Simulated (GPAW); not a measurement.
# Energy-loss spectra of SrVO3 at finite momentum

What would EELS show for SrVO3 at finite q?

Main program and level: GPAW 26.7.0; DFT, RPBE, plane-wave PAW (GPAW data sets), scalar-relativistic, RPA, finite momentum transfer.

## Step 1: Starting point

It takes space group Pm-3m (No. 221, cubic). The conventional cell has a = 3.841 Å, b = 3.841 Å, c = 3.841 Å, α = 90.00°, β = 90.00°, γ = 90.00°. Sr has 12 O at 2.72 Å nearest. Nearest to V lie 6 O at 1.92 Å. O has 2 V at 1.92 Å and 4 Sr at 2.72 Å nearest. Farther neighbours and most contacts between anions are not listed.

## Step 2: Ground state

First the ground state: is it a metal or has it a gap?

This step: DFT, RPBE, plane-wave PAW (GPAW data sets), scalar-relativistic, ground state (GPAW 26.7.0).

File gs.py:

```python
from ase import Atoms
from ase.dft.bandgap import bandgap
from gpaw import GPAW, PW, FermiDirac

atoms = Atoms(['Sr', 'V', 'O', 'O', 'O'],
              cell=[[3.84090000, 0.00000000, 0.00000000],
                    [0.00000000, 3.84090000, 0.00000000],
                    [0.00000000, 0.00000000, 3.84090000]],
              scaled_positions=[[0.50000000, 0.50000000, 0.50000000],
                                [0.00000000, 0.00000000, 0.00000000],
                                [0.00000000, 0.00000000, 0.50000000],
                                [0.00000000, 0.50000000, 0.00000000],
                                [0.50000000, 0.00000000, 0.00000000]],
              pbc=[True, True, True])
atoms.set_initial_magnetic_moments([0.0, 2.0, 0.0, 0.0, 0.0])
atoms.calc = GPAW(mode=PW(450), xc='RPBE', kpts={'size': (6, 6, 6), 'gamma': True},
                  occupations=FermiDirac(0.05), maxiter=150, txt='gs.txt')
print('energy (eV)', atoms.get_potential_energy())
print('Fermi level (eV)', atoms.calc.get_fermi_level())
print('valence electrons', atoms.calc.get_number_of_electrons())
print('gap (eV)', bandgap(atoms.calc, output=None)[0])
print('direct gap (eV)', bandgap(atoms.calc, direct=True, output=None)[0])
print('moments', atoms.get_magnetic_moments().round(3).tolist())
atoms.calc.write('gs.gpw')
```

The run is started by

```bash
$ OMP_NUM_THREADS=1 python gs.py
```

Numbers of over 12 decimals in the logs are rounded to 6 here.

Output:

```text
__  _  _
 | _ |_)|_||  |
 |__||  | ||/\| - 26.7.0

Versions:
  Python: 3.12.14
  ASE:    3.29.0
  Numpy:  2.5.5
  Scipy:  1.18.1
  Libxc:  7.0.0

Input parameters:
  mode=PW(ecut=450.000000),
  kpts=MonkhorstPack(size=(6, 6, 6), gamma=True),
  maxiter=150,
  occupations=Occupations(name='fermi-dirac', width=0.05, fixmagmom=False),
  xc=XC(name='RPBE')

Diagonalizing LCAO Hamiltonian
Converting LCAO to pw mode
[...]
|         16 |         5.627 |     1.000 |         5.620 |     1.000 |
[...]
|         28 |        15.472 |     0.000 |        15.522 |     0.000 |
|         29 |        15.472 |     0.000 |        15.522 |     0.000 |

No gap
No difference between direct/indirect transitions

--- standard output ---
energy (eV) -34.437720
Fermi level (eV) 8.869900
valence electrons 41.0
gap (eV) 0.0
direct gap (eV) 0.0
moments [0.001, 0.467, -0.006, -0.006, -0.006]
[key lines of the parts left out:]
Converged in 13 steps
Free energy:     -34.443897
dipole moment: (-31.140749, -31.140749, -31.140749)  # |e|*Ang
```

Elapsed: 34 s, on 1 thread of Arm Neoverse V1, shared host; peak memory 0.17 GiB.

Read-outs, printed or worked out from the files:

| Property | Result |
| --- | --- |
| energy | -34.44 eV |
| Fermi energy | 8.870 eV |
| electrons | 41 |
| site moments | 0.001, 0.467, -0.006, -0.006, -0.006 μB |

There are states at the Fermi level within the smearing, so the occupations stay smeared.

## Step 3: Bands for the response

At the fixed density, many empty bands are solved on the mesh of the response, since the spectrum sums over them.

This step: DFT, RPBE, plane-wave PAW (GPAW data sets), scalar-relativistic, bands at fixed density (GPAW 26.7.0).

File nscf.py:

```python
from ase.dft.bandgap import bandgap
from gpaw import GPAW, FermiDirac

calc = GPAW('gs.gpw').fixed_density(kpts={'size': (8, 8, 8), 'gamma': True}, nbands=46, convergence={'bands': 40},
                                    occupations=FermiDirac(0.05), txt='nscf.txt')
print('gap (eV)', bandgap(calc, output=None)[0])
print('direct gap (eV)', bandgap(calc, direct=True, output=None)[0])
calc.write('full.gpw', mode='all')
```

The run is started by

```bash
$ OMP_NUM_THREADS=1 python nscf.py
```

Output:

```text
Diagonalizing LCAO Hamiltonian
Converting LCAO to pw mode
convergence criteria:
- Maximum integral of absolute [eigenst]ate change: 4e-08 eV^2 / valence electron
maximum number of iterations: 150

SCF iterations
|iter     |      energy | eigst |  dens |  magmom |
|iter:   1||             | +2.85 |       |  +0.4895|
|iter:   2||             | +1.77 |       |  +0.4895|
|iter:   3||             | +0.89 |       |  +0.4895|
[...]
|iter:  10||             | -6.10 |       |  +0.4895|
|iter:  11||             | -6.94 |       |  +0.4895|
|iter:  12||             | -7.62c|       |  +0.4895|
SCF steps: 12
  __  _  _
 | _ |_)|_||  |
 |__||  | ||/\| - 26.7.0

Versions:
  Python: 3.12.14
  ASE:    3.29.0
  Numpy:  2.5.5
  Scipy:  1.18.1
  Libxc:  7.0.0

Input parameters:
  mode=PW(ecut=450.000000),
  convergence={'bands': 40},
  gpts=array([20, 20, 20]),
  kpts=MonkhorstPack(size=(8, 8, 8), gamma=True),
  maxiter=150,
  nbands=46,
  occupations=Occupations(name='fermi-dirac', width=0.05, fixmagmom=False),
  parallel={},
  xc=XC(name='RPBE')

--- standard output ---
gap (eV) 0.0
direct gap (eV) 0.0
```

Run time: 70 s. Hardware: 1 thread; peak memory 0.24 GiB.

## Step 4: Loss at finite momentum

The inverse dielectric function at finite momentum is what electrons and inelastic X-rays measure.

This step: DFT, RPBE, plane-wave PAW (GPAW data sets), scalar-relativistic, RPA, finite momentum transfer (GPAW 26.7.0).

File eels.py:

```python
import numpy as np
from gpaw.response.df import DielectricFunction

df = DielectricFunction('full.gpw', frequencies={'type': 'nonlinear', 'domega0': 0.03, 'omega2': 8},
                        ecut=80,
                        eta=0.1,
                        nbands=40,
                        txt='df.txt')
for i, q_c in enumerate([[0.1250000000, 0.0000000000, 0.0000000000], [0.2500000000, 0.0000000000, 0.0000000000], [0.5000000000, 0.0000000000, 0.0000000000]]):
    df.get_eels_spectrum(xc='RPA', q_c=np.array(q_c), filename=f'eels_{i}.csv')
```

The run is started by

```bash
$ OMP_NUM_THREADS=1 python eels.py
```

Output:

```text
Using integrator: PointIntegrator
NonLinearFrequencyDescriptor(from 0.000 to 88.070 eV, 529 points)
Nonperiodic BCs:  [False False False]
Using integrator: PointIntegrator
NonLinearFrequencyDescriptor(from 0.000 to 88.070 eV, 529 points)
Nonperiodic BCs:  [False False False]
Using integrator: PointIntegrator

Calculating chi0 body with:
    Ground state adapter containing:
    Number of spins: 2
    Number of kpoints: 512
    Number of irreducible kpoints: 35
    Number of completely occupied states: 20
    Number of partially occupied states: 23

    Linear response parametrization:
    q_c: [0.125, 0.0, 0.0]
    Number of frequency points: 529
    Planewave cutoff: 80.0
    Number of bands: 40
    Number of planewaves: 85
    Broadening (eta): 0.1

Integrating chi0 body.

Symmetries of q_c:
    Direct symmetries (Uq -> q): 8
    Indirect symmetries (TUq -> q): 0
In total 8 allowed symmetries.

120 groups of equivalent kpoints. 76.5625% reduction.

Integral kind: spectral function
```

Elapsed: 48 s, on 1 thread; peak memory 0.47 GiB.

Read-outs, printed or worked out from the files:

* centre of weight of the strongest loss peak in the window: 13.89 eV

The loss function −Im 1/ε(q,E) has structure finer than the step of the table below, so its rows give means over 0.5 eV, whole bins alone (the curve runs from 0 to 21.2 eV). Peaks (eV: height): q = 0.20 Å⁻¹ 1.73: 0.878, 5.37: 0.295, 11.10: 0.539, 14.13: 1.16, 15.93: 0.632; q = 0.41 Å⁻¹ 1.91: 0.618, 4.07: 0.240, 14.04: 1.14, 15.73: 0.558; q = 0.82 Å⁻¹ 2.21: 0.177, 3.72: 0.180, 13.60: 0.825, 16.23: 0.469.

The momentum lies along (1.00, 0.00, 0.00); shown as far as the bands summed reach, 21 eV; sum at mesh points, not converged in k. The loss function −Im 1/ε(q,E) by energy loss; means over each step:

```
energy loss (eV)  q = 0.20 Å⁻¹  q = 0.41 Å⁻¹  q = 0.82 Å⁻¹
             0.5       0.00971       0.00962       0.00465
             1.0        0.0222        0.0226        0.0101
             1.5         0.307        0.0553        0.0229
             2.0         0.233         0.302        0.0772
             2.5        0.0346        0.0437        0.0500
             3.0        0.0535        0.0661        0.0544
             3.5        0.0952         0.117         0.119
             4.0         0.147         0.195         0.168
             4.5         0.177         0.164         0.128
             5.0         0.219         0.191         0.119
             5.5         0.250         0.181         0.120
             6.0         0.148         0.163         0.115
             6.5         0.150        0.0820         0.101
             7.0         0.195        0.0944        0.0795
             7.5         0.215         0.135        0.0653
             8.0         0.208         0.162        0.0774
             8.5         0.217         0.172        0.0918
             9.0         0.245         0.197        0.0934
             9.5         0.298         0.230         0.134
            10.0         0.307         0.292         0.170
            10.5         0.380         0.355         0.195
            11.0         0.500         0.447         0.315
            11.5         0.423         0.452         0.410
            12.0         0.414         0.416         0.361
            12.5         0.475         0.449         0.384
            13.0         0.659         0.626         0.458
            13.5         0.913         0.777         0.747
            14.0          1.07          1.04         0.737
            14.5         0.820         0.826         0.599
            15.0         0.405         0.456         0.497
            15.5         0.499         0.478         0.365
            16.0         0.608         0.526         0.401
            16.5         0.558         0.498         0.418
            17.0         0.494         0.462         0.331
            17.5         0.527         0.468         0.362
            18.0         0.402         0.444         0.385
            18.5         0.347         0.376         0.351
            19.0         0.434         0.415         0.374
            19.5         0.454         0.439         0.367
            20.0         0.411         0.415         0.353
            20.5         0.399         0.413         0.361
```

## Step 5: Summary of results

```json
{
 "centre of weight of the strongest loss peak in the window (loss at finite momentum, q = 0.20 per Å)": "13.9 eV"
}
```

What this shows: At q = 0.20 Å⁻¹ the loss function has distinct maxima near 1.7 eV, 11.1 eV, 14.1 eV and 15.9 eV. Heights and fine structure depend on the k-mesh and the broadening typed. The window ends at 21 eV, and stronger loss can lie above it. 

[Machine, clock and banner lines and Python warnings are left out of the logs.]

[Logs are printed without paths, hosts, clocks, repeated set-up lines and the standing remarks that a program may print on its own settings, such as how far it seeks lower states.]

[Hosts, paths, dates, database ids (printed as entryN), source tags and the programs' standing remarks are cut or masked in the printed files.]
